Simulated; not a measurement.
# PbO (Litharge): what the settings do to the optical spectrum, part 2 of 2

How far do the settings move the optical read-outs of PbO (Litharge)? The cell comes from an older database entry, whose edges can differ from later determinations, mostly by under a per cent.

DFT, PBE, plane-wave PAW, default files, scalar-relativistic, independent-particle optical response without local fields.

So far, electronic dielectric constant ε∞, mean over x, y and z (by symmetry where fewer were run): step 2 (spectrum) 7.17.

The database entry behind the starting cell differs from later determinations by our own check (an axis about 0.4 % long against later determinations), so it need not match the best structure at ambient conditions.

### Step 6. Scissors of 1.6 eV

File input.yaml:

```yaml
crystal:
  lattice:
    - [3.99, 0.0, 0.0]
    - [0.0, 3.99, 0.0]
    - [0.0, 0.0, 5.01]
  atoms:
    - { symbol: Pb, position: [0.5, 0.0, 0.76] }
    - { symbol: Pb, position: [0.0, 0.5, 0.24] }
    - { symbol: O, position: [0.5, 0.5, 0.0] }
    - { symbol: O, position: [0.0, 0.0, 0.0] }
kpoints:
  mp_grid: { grid: [6, 6, 5] }
scf:
  occupations: { method: fixed }
hamiltonian:
  xc: pbe
  pseudopotentials: { kind: paw }
output:
  optics:
    e_range: [0, 14]
    de: 0.05
    sigma: 0.1
    scissors: 1.6
    nscf_kmesh: { grid: [6, 6, 6] }
    bands: { spectra_wanted_up_to: 14 }
```

Run with:

```
dft run input.yaml --threads 4 --pin off --max-ram 8192MiB --backend cpu --events-out ev --progress --plain --runs-dir out
```

Numbers of over 12 decimals in the logs are rounded to 6 here.

The program printed:

```text
[...]
Crystal: 4 atoms, lattice volume = 79.760 Å³
Basis set: ecut = 420 eV, 1569 PW (Γ)
Bands: 24, of which v1, the nominal top of the filled ones, is band 20 counted from 1 (19 counted from 0)
[...]
k-points: 30 of 180
[...]
SCF 1 converged in 9 iterations: F = -24947.070484 eV  dr2 = 7.83e-12
[...]
SCF converged after 9 iterations
Free energy (F): -24947.070484 eV
[...]
Fermi energy:    8.472503 eV
[...]
(head of the table of spectra)
# eps_inf(xx yy zz) = 5.885102 5.885102 5.430902
# eps_inf_bands = all
# eps_inf_summed_bands(xx yy zz) = 5.689826 5.689826 5.226614
# eps_inf_completed(xx yy zz) = 5.885102 5.885102 5.430902
# k_sum = mesh_cells
# eps2_relative_error = 0.0007
# eps_inf_relative_error = 0.0038
# f_sum_n_eff(xx yy zz) = 22.363781 22.363781 21.970872 of n_electrons = 40.000000
# f_sum_n_eff_momentum_only(xx yy zz) = 15.964522 15.964522 15.846153
# n_bands = 44
# n_bands_set_by = photon_energy
# valid_up_to_ev = 22.503114
# evaluated_top_ev = 44.600000
# all_electron_strengths = true
# band_completion = completed
# lanczos_steps = 9
# wanted_up_to_ev = 14.000000
# change_inside_cells = 0.0014 (estimated)
```

It took 34 s on 4 threads of Intel Xeon at 2.50GHz (Skylake/Cascade Lake), shared host; peak memory 0.9 GiB.

This step gave:

| Property | Result |
| --- | --- |
| electronic dielectric constant ε∞, mean over x, y and z (by symmetry where fewer were run) | 5.734 |
| absorption onset, first axis (α over 10⁴ cm⁻¹, or the direct gap if that lies higher) | 3.710 eV |
| main peak of Im epsilon, first axis | 5.361 eV |
| photocurrent from vertical transitions in a film 500 nm thick on a perfect mirror (two passes), AM1.5G, no front reflection, all carriers collected | 0.1570 mA/cm² |
| least direct gap on the mesh | 3.710 eV |
| bands summed | 44 |
| spectra valid up to | 22.50 eV |
| program's estimate of the k-sum error in Im epsilon | 0.07 % |
| electrons in the f-sum | 22.36 |

The runs together, line E ∥ x or y. Im ε, E ∥ x or y against photon energy; read off at these points:

```
photon energy (eV)  base run  scissors of 1.6 eV
             1.750         0                   0
             2.000    0.0166                   0
             2.250     0.592                   0
             2.500     0.902                   0
             2.750      1.20                   0
             3.000      2.93                   0
             3.250      6.83                   0
             3.500      9.44              3.3e-4
             3.750      15.9               0.312
             4.000      14.0               0.810
             4.250      12.5                1.02
             4.500      11.4                2.16
             4.750      8.37                5.16
             5.000      6.48                8.02
             5.250      6.69                13.8
             5.350      6.73                15.9
             5.500      5.77                14.6
             5.750      4.99                12.9
             6.000      5.66                12.5
             6.250      6.59                9.43
             6.500      6.49                7.10
             6.600      6.72                6.48
             6.750      6.20                6.23
             7.000      4.64                6.46
             7.250      3.41                5.04
             7.500      2.94                5.25
             7.750      2.67                6.57
             8.000      2.35                6.42
             8.250      2.35                6.66
             8.500      2.49                5.32
             8.750      3.43                3.78
             9.000      2.47                3.07
             9.250      1.95                2.80
             9.500      2.35                2.47
             9.750      2.82                2.24
            10.000      2.98                2.48
            10.150      3.36                2.58
            10.250      3.18                3.08
            10.500      2.47                2.92
            10.750      1.73                2.04
            11.000      1.51                2.11
            11.250      1.54                2.67
            11.500      1.03                2.77
            11.750     0.896                3.36
            12.000     0.882                2.60
            12.250     0.881                1.99
            12.500     0.841                1.55
            12.750     0.810                1.53
            13.000     0.841                1.20
            13.250     0.911               0.916
            13.500      1.04               0.902
            13.750      1.00               0.877
            14.000      1.01               0.892
```

ε∞ goes from 7.17 to 5.73, the least direct gap goes from 2.11 to 3.71 eV, the onset goes from 2.14 to 3.71 eV and the main peak goes from 3.76 to 5.36 eV, at about the same cost.

### Step 7. Scissors of 2 eV

Edit input.yaml of step 6 so:

```diff
@@ -22,3 +22,3 @@
     sigma: 0.1
-    scissors: 1.6
+    scissors: 2.0
     nscf_kmesh: { grid: [6, 6, 6] }
```

The program printed:

```text
[...]
Crystal: 4 atoms, lattice volume = 79.760 Å³
Basis set: ecut = 420 eV, 1569 PW (Γ)
Bands: 24, of which v1, the nominal top of the filled ones, is band 20 counted from 1 (19 counted from 0)
[...]
k-points: 30 of 180
[...]
SCF 1 converged in 9 iterations: F = -24947.070484 eV  dr2 = 7.83e-12
[...]
SCF converged after 9 iterations
Free energy (F): -24947.070484 eV
[...]
Fermi energy:    8.472503 eV
[...]
(head of the table of spectra)
# eps_inf(xx yy zz) = 5.625005 5.625005 5.202678
# eps_inf_bands = all
# eps_inf_summed_bands(xx yy zz) = 5.424919 5.424919 4.992332
# eps_inf_completed(xx yy zz) = 5.625005 5.625005 5.202678
# k_sum = mesh_cells
# eps2_relative_error = 0.0007
# eps_inf_relative_error = 0.0038
# f_sum_n_eff(xx yy zz) = 21.843433 21.843433 21.434457 of n_electrons = 40.000000
# f_sum_n_eff_momentum_only(xx yy zz) = 15.714975 15.714975 15.580897
# n_bands = 43
# n_bands_set_by = photon_energy
# valid_up_to_ev = 22.903114
# evaluated_top_ev = 43.800000
# all_electron_strengths = true
# band_completion = completed
# lanczos_steps = 9
# wanted_up_to_ev = 14.000000
# change_inside_cells = 0.0011 (estimated)
```

The job ended after 31 s (4 threads; peak memory 0.88 GiB; 2 min of CPU time).

Numbers from this step:

| Item | Value |
| --- | --- |
| electronic dielectric constant ε∞, mean over x, y and z (by symmetry where fewer were run) | 5.484 |
| absorption onset, first axis (α over 10⁴ cm⁻¹, or the direct gap if that lies higher) | 4.110 eV |
| main peak of Im epsilon, first axis | 5.761 eV |
| least direct gap on the mesh | 4.110 eV |
| bands summed | 43 |
| spectra valid up to | 22.90 eV |
| electrons in the f-sum | 21.84 |

The runs together, line E ∥ x or y. Im ε, E ∥ x or y against photon energy; read off at these points:

```
photon energy (eV)  base run  scissors of 2 eV
              1.50         0                 0
              2.00    0.0166                 0
              2.50     0.902                 0
              3.00      2.93                 0
              3.50      9.44                 0
              3.75      15.9                 0
              4.00      14.0            0.0166
              4.50      11.4             0.902
              5.00      6.48              2.93
              5.50      5.77              9.44
              5.75      4.99              15.9
              6.00      5.66              14.0
              6.50      6.49              11.4
              6.60      6.72              10.0
              7.00      4.64              6.48
              7.50      2.94              5.77
              8.00      2.35              5.66
              8.50      2.49              6.49
              9.00      2.47              4.64
              9.50      2.35              2.94
             10.00      2.98              2.35
             10.15      3.36              2.24
             10.50      2.47              2.49
             11.00      1.51              2.47
             11.50      1.03              2.35
             12.00     0.882              2.98
             12.50     0.841              2.47
             13.00     0.841              1.51
             13.50      1.04              1.03
             14.00      1.01             0.882
```

ε∞ goes from 7.17 to 5.48, the least direct gap goes from 2.11 to 4.11 eV, the onset goes from 2.14 to 4.11 eV and the main peak goes from 3.76 to 5.76 eV, at about the same cost.

### Step 8. Cost and result

Times are for 4 threads of Intel Xeon at 2.50GHz (Skylake/Cascade Lake), shared host. The series side by side:

```
no.                 run  least direct gap on the mesh (eV)  absorption onset, first axis (α over 10⁴ cm⁻¹, or the direct gap if that lies higher) (eV)  electronic dielectric constant ε∞, mean over x, y and z (by symmetry where fewer were run)  main peak of Im epsilon, first axis (eV)  time  memory (GiB)
  1            spectrum                              2.110                                                                                       2.142                                                                                       7.173                                     3.761  35 s          0.92
  2  scissors of 0.4 eV                              2.510                                                                                       2.526                                                                                       6.723                                     4.161  35 s          0.91
  3  scissors of 0.8 eV                              2.910                                                                                       2.915                                                                                       6.343                                     4.561  33 s          0.89
  4  scissors of 1.2 eV                              3.310                                                                                       3.310                                                                                       6.017                                     4.961  34 s          0.88
  5  scissors of 1.6 eV                              3.710                                                                                       3.710                                                                                       5.734                                     5.361  34 s          0.90
  6    scissors of 2 eV                              4.110                                                                                       4.110                                                                                       5.484                                     5.761  31 s          0.88
```

### Step 9. Summary of results

```json
{"electronic dielectric constant ε∞, mean over x, y and z (by symmetry where fewer were run) (independent particles)": "7.17", "absorption onset, first axis (α over 10⁴ cm⁻¹, or the direct gap if that lies higher)": "2.14 eV", "main peak of Im epsilon, first axis": "3.76 eV", "photocurrent from vertical transitions in a film 500 nm thick on a perfect mirror (two passes), AM1.5G, no front reflection, all carriers collected": "11.3 mA/cm²"}
```

ε∞ moves most in “scissors of 2 eV” (-24 %), “scissors of 1.6 eV” (-20 %) and “scissors of 1.2 eV” (-16 %). The absorption coefficient passes 10⁴ cm⁻¹ at 2.14 eV, inside the visible range. Across the runs of step 8 the least direct gap on the mesh runs from 2.11 eV (spectrum) to 4.11 eV (scissors of 2 eV). Excitons and phonon-assisted transitions are missing, and so are local fields; PBE gaps are as a rule too small, which pulls the onset down and ε∞ up, while the missing spin-orbit coupling works the other way with such heavy atoms. In the base run ε includes the program's bounded estimate of what the bands above those summed add. Spin-orbit coupling is left out although heavy atoms are present.

[Logs are printed without paths, hosts, clocks, repeated set-up lines and the standing remarks that a program may print on its own settings, such as how far it seeks lower states.]

[Hosts, paths, dates, database ids (printed as entryN), source tags and the programs' standing remarks are cut or masked in the printed files.]
